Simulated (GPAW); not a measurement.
## Optical response of CdS (Greenockite)

Wanted: where CdS (Greenockite) starts to absorb, how strongly, and its refractive index. The cell comes from an older database entry, whose edges can differ from later determinations, mostly by under a per cent.

Calculated with GPAW 26.7.0; DFT, LDA, plane-wave PAW (GPAW data sets), scalar-relativistic, RPA, optical limit.

The database entry behind the starting cell differs from later determinations by our own check (about 0.35 % long), so it need not match the best structure at ambient conditions.

## 1. The structure

The structure is hexagonal, space group P6_3mc (No. 186). Conventional cell: a = 4.150 Å, b = 4.150 Å, c = 6.737 Å, α = 90.00°, β = 90.00°, γ = 120.00°. Nearest to Cd lie 4 S at 2.53 to 2.54 Å. Nearest to S lie 4 Cd at 2.53 to 2.54 Å. Farther neighbours and most contacts between anions are not listed.

## 2. Ground state

The self-consistent density comes first; it also tells whether there is a gap, which decides the occupations and the need for a Drude term.

This step: DFT, LDA, plane-wave PAW (GPAW data sets), scalar-relativistic, ground state (GPAW 26.7.0).

The input, gs.py:

```python
from ase import Atoms
from ase.dft.bandgap import bandgap
from gpaw import GPAW, PW, FermiDirac

atoms = Atoms(['Cd', 'Cd', 'S', 'S'],
              cell=[[4.150000000000, 0.000000000000, 0.000000000000],
                    [-2.075000000000, 3.594005425700, 0.000000000000],
                    [0.000000000000, 0.000000000000, 6.737000000000]],
              scaled_positions=[[0.666666666700, 0.333333333300, 0.500000000000],
                                [0.333333333300, 0.666666666700, 0.000000000000],
                                [0.666666666700, 0.333333333300, 0.875000000000],
                                [0.333333333300, 0.666666666700, 0.375000000000]],
              pbc=[True, True, True])
atoms.calc = GPAW(mode=PW(500), xc='LDA', kpts={'size': (6, 6, 4), 'gamma': True},
                  occupations=FermiDirac(0.05), maxiter=150, txt='gs.txt')
print('energy (eV)', atoms.get_potential_energy())
print('Fermi level (eV)', atoms.calc.get_fermi_level())
print('valence electrons', atoms.calc.get_number_of_electrons())
print('gap (eV)', bandgap(atoms.calc, output=None)[0])
print('direct gap (eV)', bandgap(atoms.calc, direct=True, output=None)[0])
atoms.calc.write('gs.gpw')
```

On the command line:

```bash
> OMP_NUM_THREADS=1 python gs.py
```

Numbers of over 12 decimals in the logs are rounded to 6 here.

Log:

```text
__  _  _
 | _ |_)|_||  |
 |__||  | ||/\| - 26.7.0

Versions:
  Python: 3.12.14
  ASE:    3.29.0
  Numpy:  2.5.5
  Scipy:  1.18.1
  Libxc:  7.0.0

Input parameters:
  mode=PW(ecut=500.0),
  kpts=MonkhorstPack(size=(6, 6, 4), gamma=True),
  maxiter=150,
  occupations=Occupations(name='fermi-dirac', width=0.05, fixmagmom=False),
  xc=XC(name='LDA')

Diagonalizing LCAO Hamiltonian
Converting LCAO to pw mode

            S

            Cd
        S

        Cd

Atoms  # Å, Bohr magnetons
|   | symbol |         x |        y |        z |    initial magnetic moments |
| 0 |     Cd |  2.075000 | 1.198002 | 3.368500 | ( 0.0000,  0.0000,  0.0000) |
| 1 |     Cd | -0.000000 | 2.396004 | 0.000000 | ( 0.0000,  0.0000,  0.0000) |
| 2 |      S |  2.075000 | 1.198002 | 5.894875 | ( 0.0000,  0.0000,  0.0000) |
| 3 |      S | -0.000000 | 2.396004 | 2.526375 | ( 0.0000,  0.0000,  0.0000) |

Unit cell  # Å
| periodic |         x |        y |        z |  lengths |     angles |
|      yes |  4.150000 | 0.000000 | 0.000000 | 4.150000 |  90.000000 |
|      yes | -2.075000 | 3.594005 | 0.000000 | 4.150000 |  90.000000 |
|      yes |  0.000000 | 0.000000 | 6.737000 | 6.737000 | 120.000000 |

Number of symmetries: 6
Symmetry operations  # r_c * U_cc + t_c -> r_c
|   | kind |            matrix            |
| 0 |  σ   |  1, 1, 0,  0,-1, 0,  0, 0, 1 |
| 1 |  E   |  1, 0, 0,  0, 1, 0,  0, 0, 1 |
| 2 |  C3  |  0, 1, 0, -1,-1, 0,  0, 0, 1 |
| 3 |  σ   |  0,-1, 0, -1, 0, 0,  0, 0, 1 |
| 4 |  σ   | -1, 0, 0,  1, 1, 0,  0, 0, 1 |
| 5 |  C3  | -1,-1, 0,  1, 0, 0,  0, 0, 1 |

BZ-sampling:
  Number of BZ points: 144
  Number of IBZ points: 24

  Monkhorst-Pack size: [6, 6, 4]
  Monkhorst-Pack shift: [0.083333, 0.083333, 0.125]

K-points  # in reciprocal-cell coordinates
|     |                                coordinates |     weight |
|   0 | (  0.00000000,   0.00000000,   0.00000000) | 0.00694444 |
|   1 | (  0.00000000,   0.00000000,   0.25000000) | 0.01388889 |
|   2 | (  0.00000000,   0.00000000,   0.50000000) | 0.00694444 |
|   3 | (  0.16666667,   0.00000000,  -0.25000000) | 0.04166667 |
|   4 | (  0.16666667,   0.00000000,   0.00000000) | 0.04166667 |
|   5 | (  0.16666667,   0.00000000,   0.25000000) | 0.04166667 |
|   6 | (  0.16666667,   0.00000000,   0.50000000) | 0.04166667 |
|   7 | (  0.33333333,  -0.16666667,   0.00000000) | 0.04166667 |
|   8 | (  0.33333333,  -0.16666667,   0.25000000) | 0.08333333 |
|   9 | (  0.33333333,  -0.16666667,   0.50000000) | 0.04166667 |
| ... |                                            |            |
|  23 | (  0.50000000,   0.50000000,   0.50000000) | 0.02083333 |

Plane wave coefficients: 2566
Cutoff: 500.0 eV

Spin-components: 1 (collinear spins)
Bands:           26
Projectors:      22
Spin-degeneracy: 2
Datatype:        complex128

Parallelization:
  kpt:    1
  domain: 1
  band:   1

Density:
  Valence electrons: 36.0
  Components: 1
  Grid points: [24 24 35]
  Charge: 0.0  # |e|

Potential:
  Grid points: [24 24 35]

species:
  Cd:
    name:    Cadmium
    id:
    Z:       48.0
    valence: 12
    core:    36
    charge:  0.0  # [|e|]
    compensation charges:
      type: gauss
      rc: 0.38  # [Å]
      lmax: 2
    cutoffs:
      filter: 2.12  # [Å]
      core: 2.62  # [Å]
    projectors
    | kind |    occ | energy [eV] | rcut [Å] |
    |   5s |  2.000 |      -5.950 |    1.191 |
    |   5p |  0.000 |      -1.328 |    1.228 |
    |   4d | 10.000 |     -11.904 |    1.164 |
    |    s |        |      21.261 |    1.191 |
    |    p |        |      25.883 |    1.228 |
    |    d |        |      15.307 |    1.164 |

    Using partial waves for Cd as LCAO basis

  S:
    name:    Sulfur
    id:
    Z:       16.0
    valence: 6
    core:    10
    charge:  0.0  # [|e|]
    compensation charges:
      type: gauss
      rc: 0.24  # [Å]
      lmax: 2
    cutoffs:
      filter: 1.77  # [Å]
      core: 1.66  # [Å]
    projectors
    | kind |    occ | energy [eV] | rcut [Å] |
    |   3s |  2.000 |     -17.278 |    0.974 |
    |   3p |  4.000 |      -7.106 |    0.979 |
    |    s |        |       9.933 |    0.974 |
    |    p |        |      20.105 |    0.979 |
    |    d |        |       0.000 |    0.900 |

    Using partial waves for S as LCAO basis

Reference energy: -325721.101191  # eV

eigensolver:
  PPCG
  Converge bands: occupied
  niter=2

density mixing:
  MSR1-Mixer
  Pratt-step length: 0.05
  Maximum mixing coefficient: 0.75
  Old densities: 10
  SVD Regularization: 0.005
  Good broyden scale: 1.0
  Trust region scale: 1.0
  Backstep threshold: 4.0
  History deletion threshold: 6.0
  Fourier metric: weight=20.0, sigma=0.015

occupation numbers:
  Fermi-Dirac:
    width: 0.0500  # eV

poisson solver:
  ecut: 4000.0  # eV

xc functional:
  name: None

convergence criteria:
- Maximum [total energy] change in last 3 cyles: 0.0005 eV / valence electron
- Maximum integral of absolute [dens]ity change: 0.0001 electrons / valence electron
- Maximum integral of absolute [eigenst]ate change: 4e-08 eV^2 / valence electron
maximum number of iterations: 150

SCF iterations
|iter     |      energy | eigst |  dens |
|iter:   1||  -16.132239 | -0.38 |       |
|iter:   2||  -15.931401 | -1.98 | -1.15 |
|iter:   3||  -15.202131 | -1.25 | -1.19 |
|iter:   4||  -15.180963 | -2.99 | -1.70 |
|iter:   5||  -15.177371 | -3.47 | -2.16 |
|iter:   6||  -15.177314c| -4.88 | -2.77 |
|iter:   7||  -15.177318c| -6.34 | -3.51 |
|iter:   8||  -15.177318c| -7.62c| -4.36c|

Converged in 8 steps
SCF loop duration: 42.583 s (5.323 s/step)
Energy contributions relative to reference atoms: (reference = -325721.101191)

Energy contributions:
  Kinetic:          26.968690
  Coulomb:         -24.693953
  Zero:              0.192523
  External:          0.000000
  Xc:              -17.644577
  Entropy:          -0.000003
  Spinorbit:         0.000000
  ----------------------------
  Free energy:     -15.177320
  Extrapolated:    -15.177318

dipole moment: (-0.000005, -0.000019, -19.087776)  # |e|*Ang

Fermi level: 3.664
Eigenvalues  # (at kpt = [0.000, 0.000, 0.000])
| band index |      eig [eV] | occ [0-2] |
|          0 |        -9.125 |     2.000 |
|        ... |               |           |
|         10 |        -3.960 |     2.000 |
|         11 |        -3.625 |     2.000 |
|         12 |        -1.275 |     2.000 |
|         13 |         2.407 |     2.000 |
|         14 |         2.407 |     2.000 |
|         15 |         3.142 |     2.000 |
|         16 |         3.190 |     2.000 |
|         17 |         3.190 |     2.000 |
|         18 |         4.084 |     0.000 |
|         19 |         5.714 |     0.000 |
|         20 |         9.422 |     0.000 |
|         21 |         9.422 |     0.000 |
|         22 |         9.751 |     0.000 |
|         23 |        10.551 |     0.000 |
|         24 |        10.551 |     0.000 |
|         25 |        10.590 |     0.000 |

Gap: 0.894 eV
Transition (v -> c):
  (s=0, k=0, n=17, [0.00, 0.00, 0.00]) -> (s=0, k=0, n=18, [0.00, 0.00, 0.00])
No difference between direct/indirect transitions

--- standard output ---
energy (eV) -15.177318
Fermi level (eV) 3.663887
valence electrons 36.0
gap (eV) 0.894334
direct gap (eV) 0.894334
```

Wall time 46 s (1 thread of Arm Neoverse N1, shared host); peak memory 0.18 GiB.

Read-outs, printed or worked out from the files:

- energy: -15.18 eV
- Fermi energy: 3.664 eV
- gap on the k-mesh: 0.8943 eV
- direct gap on the mesh: 0.8943 eV
- electrons: 36

There is a gap, 0.89 eV on this mesh (points off the mesh can give less), so no carriers' term is needed.

## 3. Bands for the response

At the fixed density, many empty bands are solved on the mesh of the response, since the spectrum sums over them.

This step: DFT, LDA, plane-wave PAW (GPAW data sets), scalar-relativistic, bands at fixed density (GPAW 26.7.0).

The input, nscf.py:

```python
from ase.dft.bandgap import bandgap
from gpaw import GPAW, FermiDirac

calc = GPAW('gs.gpw').fixed_density(kpts={'size': (9, 9, 5), 'gamma': True}, nbands=96, convergence={'bands': 90},
                                    occupations=FermiDirac(0.001), txt='nscf.txt')
print('gap (eV)', bandgap(calc, output=None)[0])
print('direct gap (eV)', bandgap(calc, direct=True, output=None)[0])
print('top band over the Fermi level (eV)', min(calc.get_eigenvalues(kpt=k)[89] for k in range(len(calc.get_ibz_k_points()))) - calc.get_fermi_level())
calc.write('full.gpw', mode='all')
```

On the command line:

```bash
> OMP_NUM_THREADS=1 python nscf.py
```

Log:

```text
Diagonalizing LCAO Hamiltonian
Converting LCAO to pw mode
convergence criteria:
- Maximum integral of absolute [eigenst]ate change: 4e-08 eV^2 / valence electron
maximum number of iterations: 150

SCF iterations
|iter     |      energy | eigst |  dens |
|iter:   1||             | +3.83 |       |
|iter:   2||             | +2.64 |       |
|iter:   3||             | +1.68 |       |
|iter:   4||             | +0.63 |       |
|iter:   5||             | -0.24 |       |
|iter:   6||             | -0.96 |       |
|iter:   7||             | -1.55 |       |
|iter:   8||             | -2.12 |       |
|iter:   9||             | -2.65 |       |
|iter:  10||             | -3.19 |       |
|iter:  11||             | -3.71 |       |
|iter:  12||             | -4.25 |       |
|iter:  13||             | -4.75 |       |
|iter:  14||             | -5.26 |       |
|iter:  15||             | -5.74 |       |
|iter:  16||             | -6.22 |       |
|iter:  17||             | -6.61 |       |
|iter:  18||             | -6.99 |       |
|iter:  19||             | -7.27 |       |
|iter:  20||             | -7.49c|       |
SCF steps: 20
  __  _  _
 | _ |_)|_||  |
 |__||  | ||/\| - 26.7.0

Versions:
  Python: 3.12.14
  ASE:    3.29.0
  Numpy:  2.5.5
  Scipy:  1.18.1
  Libxc:  7.0.0

Input parameters:
  mode=PW(ecut=500.0),
  convergence={'bands': 90},
  gpts=array([24, 24, 35]),
  kpts=MonkhorstPack(size=(9, 9, 5), gamma=True),
  maxiter=150,
  nbands=96,
  occupations=Occupations(name='fermi-dirac', width=0.001, fixmagmom=False),
  parallel={},
  xc=XC(name='LDA')

--- standard output ---
gap (eV) 0.894334
direct gap (eV) 0.894334
top band over the Fermi level (eV) 40.276150
```

Run time: 13 min. Hardware: 1 thread; peak memory 0.4 GiB.

## 4. Dielectric function, RPA

Local fields let the induced charge screen the field inside the cell, which as a rule lowers ε, most along directions where the density is uneven.

This step: DFT, LDA, plane-wave PAW (GPAW data sets), scalar-relativistic, RPA, optical limit (GPAW 26.7.0).

The input, df.py:

```python
from gpaw.response.df import DielectricFunction

df = DielectricFunction('full.gpw', frequencies={'type': 'nonlinear', 'domega0': 0.03, 'omega2': 8},
                        ecut=50,
                        eta=0.15,
                        nbands=90,
                        txt='df.txt')
for direction in ['x', 'z']:
    df.get_dielectric_function(xc='RPA', direction=direction, filename=f'df_{direction}.csv')
```

On the command line:

```bash
> OMP_NUM_THREADS=1 python df.py
```

Log:

```text
Using integrator: PointIntegrator
NonLinearFrequencyDescriptor(from 0.000 to 56.140 eV, 480 points)
Nonperiodic BCs:  [False False False]
Using integrator: PointIntegrator
NonLinearFrequencyDescriptor(from 0.000 to 56.140 eV, 480 points)
Nonperiodic BCs:  [False False False]

Calculating chi0 body with:
    Ground state adapter containing:
    Number of spins: 1
    Number of kpoints: 405
    Number of irreducible kpoints: 50
    Number of completely occupied states: 18
    Number of partially occupied states: 18

    Linear response parametrization:
    q_c: [0.0, 0.0, 0.0]
    Number of frequency points: 480
    Planewave cutoff: 50.0
    Number of bands: 90
    Number of planewaves: 97
    Broadening (eta): 0.15

Integrating chi0 body.

Symmetries of q_c:
    Direct symmetries (Uq -> q): 6
    Indirect symmetries (TUq -> q): 6
In total 12 allowed symmetries.

50 groups of equivalent kpoints. 87.654321% reduction.

Integral kind: spectral function

Calculating chi0 optical extensions with:
    Ground state adapter containing:
    Number of spins: 1
    Number of kpoints: 405
    Number of irreducible kpoints: 50
    Number of completely occupied states: 18
    Number of partially occupied states: 18

    Linear response parametrization:
    Number of frequency points: 480
    Planewave cutoff: 50.0
    Number of bands: 90
    Number of planewaves: 97
    Broadening (eta): 0.15
Integrating chi0 head and wings.

Symmetries of q_c:
    Direct symmetries (Uq -> q): 6
    Indirect symmetries (TUq -> q): 6
In total 12 allowed symmetries.

50 groups of equivalent kpoints. 87.654321% reduction.

Integral kind: spectral function wings
```

It took 99 s on 1 thread; peak memory 0.47 GiB.

This step gave:

| Property | Result |
| --- | --- |
| electronic dielectric constant ε∞, mean over x, y and z (by symmetry where fewer were run) | 6.737 |

Some rows of df_x.csv (energy; Re and Im without local fields; Re and Im with them):

```text
0.000000, 7.380147, 0.000000, 6.718287, -0.000000
0.429336, 7.630660, 0.240020, 6.965943, 0.238422
0.878195, 7.409865, 2.323317, 6.733473, 2.338162
1.347938, 7.222468, 0.720555, 6.497589, 0.709185
1.840057, 6.327788, 1.773908, 5.555532, 1.767987
2.356191, 6.668935, 2.222237, 5.840707, 2.197711
2.898142, 7.978444, 2.532821, 6.993466, 2.384087
3.467895, 7.414264, 2.803404, 6.251965, 2.603369
4.067647, 5.644923, 6.057131, 4.707330, 5.679129
4.699832, 5.474302, 6.677033, 4.290025, 5.873591
5.367152, 4.595813, 6.357589, 3.287840, 5.152407
6.072622, 4.284655, 7.631378, 2.956238, 5.153948
6.819608, 0.636322, 6.612179, 0.832329, 4.581482
7.611886, -0.877052, 7.160640, 1.064995, 4.869746
8.453705, -2.025749, 3.485647, -1.037789, 3.405506
9.349861, -1.499642, 2.243099, -0.908202, 2.300360
10.305790, -0.923371, 1.636036, -0.593233, 1.614502
11.327680, -0.875941, 1.387368, -0.395702, 1.503627
12.422601, -0.327875, 1.031354, -0.133555, 1.057490
13.598673, 0.006268, 0.886423, 0.180963, 0.801105
```

The Im ε has structure finer than the step of the table below, so its rows give means over 0.5 eV, whole bins alone (the curve runs from 0 to 14.0 eV). Peaks (eV: height): E ∥ x 1.70: 2.62, 3.18: 3.93, 3.94: 6.45, 4.93: 6.31, 5.47: 5.60, 6.28: 5.76, 7.79: 5.45; E ∥ z 0.94: 2.42, 1.77: 3.28, 3.06: 3.44, 4.42: 8.99, 6.71: 5.82, 7.85: 6.10.

Sum at mesh points, not converged in k; values under the direct gap are tails of Lorentzian lines. Im ε against photon energy; means over each step:

```tsv
photon energy (eV)	E ∥ x	E ∥ z
0.5	0.435	0.350
1.0	1.50	1.57
1.5	1.41	1.40
2.0	1.73	1.84
2.5	2.01	2.04
3.0	3.00	2.95
3.5	3.23	2.64
4.0	5.76	5.48
4.5	5.43	7.92
5.0	5.61	5.96
5.5	4.91	4.62
6.0	5.03	4.32
6.5	5.50	5.19
7.0	4.58	4.93
7.5	4.74	4.64
8.0	4.81	5.31
8.5	3.43	3.46
9.0	2.69	2.52
9.5	2.16	2.04
10.0	1.95	2.03
10.5	1.55	1.64
11.0	1.58	1.58
11.5	1.38	1.24
12.0	1.10	0.950
12.5	1.04	0.997
13.0	0.878	0.939
13.5	0.803	0.844
```

The reflectivity at normal incidence has structure finer than the step of the table below, so its rows give means over 0.25 eV, whole bins alone (the curve runs from 0 to 14.0 eV). Peaks (eV: height): E ∥ x 3.893: 28.6, 4.981: 28.4, 5.466: 26.3, 6.602: 29.0, 8.269: 35.8, 10.096: 30.9, 11.787: 26.5; E ∥ z 1.697: 23.2, 2.978: 23.1, 4.470: 34.5, 6.875: 29.6, 8.269: 38.5, 10.448: 31.5, 11.479: 30.4.

Sum at mesh points, not converged in k. The reflectivity at normal incidence by photon energy; means over each step:

```tsv
photon energy (eV)	E ∥ x (%)	E ∥ z (%)
0.25	19.9	20.0
0.50	20.6	20.7
0.75	21.9	22.1
1.00	18.3	19.6
1.25	18.3	18.4
1.50	20.9	21.1
1.75	19.8	21.6
2.00	19.0	17.5
2.25	20.4	20.1
2.50	19.3	20.3
2.75	20.9	21.2
3.00	23.0	22.6
3.25	22.0	20.6
3.50	21.7	21.5
3.75	27.0	27.4
4.00	27.3	26.7
4.25	24.6	30.5
4.50	25.3	33.3
4.75	26.9	31.3
5.00	27.3	30.5
5.25	22.7	23.3
5.50	25.1	23.2
5.75	22.2	23.1
6.00	23.7	21.3
6.25	27.0	22.3
6.50	28.4	24.9
6.75	27.4	28.9
7.00	25.6	28.4
7.25	25.8	25.2
7.50	25.8	23.8
7.75	30.4	30.5
8.00	34.4	37.3
8.25	35.4	38.3
8.50	34.0	36.3
8.75	34.1	36.8
9.00	32.0	35.2
9.25	32.6	32.6
9.50	30.4	30.2
9.75	28.1	26.3
10.00	29.8	26.8
10.25	29.6	29.1
10.50	25.2	29.9
10.75	22.9	25.0
11.00	23.5	23.6
11.25	24.6	27.9
11.50	25.5	30.1
11.75	25.9	27.4
12.00	22.5	21.3
12.25	20.7	18.0
12.50	20.4	17.3
12.75	20.2	16.8
13.00	19.5	16.5
13.25	16.8	15.8
13.50	13.7	11.8
13.75	12.4	11.0
```

The loss function −Im 1/ε at q → 0 has structure finer than the step of the table below, so its rows give means over 0.5 eV, whole bins alone (the curve runs from 0 to 14.0 eV). Peaks (eV: height): E ∥ x 13.25: 1.27; E ∥ z 13.34: 1.23.

Sum at mesh points, not converged in k; values under the direct gap are tails of Lorentzian lines. Table of loss function −Im 1/ε at q → 0 by energy loss; means over each step:

```tsv
energy loss (eV)	E ∥ x	E ∥ z
0.5	0.00816	0.00657
1.0	0.0362	0.0354
1.5	0.0289	0.0259
2.0	0.0420	0.0485
2.5	0.0471	0.0436
3.0	0.0539	0.0573
3.5	0.0594	0.0479
4.0	0.0905	0.0662
4.5	0.108	0.0963
5.0	0.144	0.162
5.5	0.159	0.180
6.0	0.153	0.184
6.5	0.172	0.160
7.0	0.210	0.201
7.5	0.204	0.203
8.0	0.203	0.181
8.5	0.266	0.251
9.0	0.332	0.332
9.5	0.415	0.441
10.0	0.459	0.463
10.5	0.601	0.545
11.0	0.611	0.602
11.5	0.674	0.697
12.0	0.870	1.01
12.5	0.950	1.00
13.0	1.14	1.07
13.5	1.21	1.12
```

The Im ε, E ∥ x has structure finer than the step of the table below, so its rows give means over 0.5 eV, whole bins alone (the curve runs from 0 to 14.0 eV). Peaks (eV: height): without local fields 0.91: 2.33, 1.70: 2.64, 3.18: 4.13, 3.94: 7.01, 4.93: 7.19, 5.47: 6.77, 6.23: 8.49; with local fields 1.70: 2.62, 3.18: 3.93, 3.94: 6.45, 4.93: 6.31, 5.47: 5.60, 6.28: 5.76, 7.79: 5.45.

Sum at mesh points, not converged in k; values under the direct gap are tails of Lorentzian lines. The Im ε, E ∥ x by photon energy; means over each step:

```tsv
photon energy (eV)	without local fields	with local fields
0.5	0.436	0.435
1.0	1.50	1.50
1.5	1.43	1.41
2.0	1.76	1.73
2.5	2.06	2.01
3.0	3.17	3.00
3.5	3.54	3.23
4.0	6.27	5.76
4.5	6.06	5.43
5.0	6.41	5.61
5.5	6.02	4.91
6.0	7.19	5.03
6.5	7.88	5.50
7.0	6.76	4.58
7.5	6.85	4.74
8.0	5.11	4.81
8.5	3.43	3.43
9.0	2.69	2.69
9.5	2.19	2.16
10.0	1.92	1.95
10.5	1.67	1.55
11.0	1.63	1.58
11.5	1.24	1.38
12.0	1.00	1.10
12.5	1.01	1.04
13.0	0.896	0.878
13.5	0.874	0.803
```

From ε follow the optical constants at some laser and lamp lines:

```tsv
wavelength (nm)	n x	k x	R (%) x	1/α x	n z	k z	R (%) z	1/α z
1550	2.74	0.316	22.3	390 nm	2.78	0.237	22.5	520 nm
800	2.70	0.268	21.5	238 nm	2.72	0.233	21.7	273 nm
633	2.47	0.260	18.4	193 nm	2.33	0.342	16.9	147 nm
532	2.48	0.465	19.5	91 nm	2.60	0.393	20.7	108 nm
405	2.73	0.620	23.7	52 nm	2.61	0.659	22.5	49 nm
248	2.12	1.439	28.2	14 nm	1.90	1.647	31.7	12 nm
193	1.93	1.463	28.0	11 nm	2.00	1.207	23.5	13 nm
```

Below the direct gap, k and the depth come from the tails of the Lorentzian lines, not from transitions.

Rows near the edge hang on the gap, which this functional as a rule makes too small, and phonon-assisted absorption is left out.

## 5. Outcome

```
electronic dielectric constant ε∞, mean over x, y and z (by symmetry where fewer were run) (RPA) : 6.74
```

In words: At this level (LDA, RPA) CdS has a mean ε∞ = 6.74 and n = 2.74 at 1550 nm (E ∥ x). On the mesh the gap is 0.89 eV and the least direct gap 0.89 eV. Local fields change the static value along x from 7.38 to 6.72 (-9 %). The static values by axis are 6.72 (x), 6.77 (z). Excitons and phonon-assisted transitions are missing; LDA gaps are as a rule too small, which pulls the onset down and ε∞ up. In this version of GPAW the matrix elements of the optical limit are incomplete, which can lower ε − 1 by up to a tenth where first-row anions or d states rule, and shift it by more in d metals. The sum runs over mesh points 0.19 Å⁻¹ apart with no interpolation, so peaks are partly noise of the mesh; over so small a direct gap single mesh points weigh heavily, so ε∞, n and their changes from run to run can be far off.

[Machine, clock and banner lines and Python warnings are left out of the logs.]

[Logs are printed without paths, hosts, clocks, repeated set-up lines and the standing remarks that a program may print on its own settings, such as how far it seeks lower states.]

[Hosts, paths, dates, database ids (printed as entryN), source tags and the programs' standing remarks are cut or masked in the printed files.]
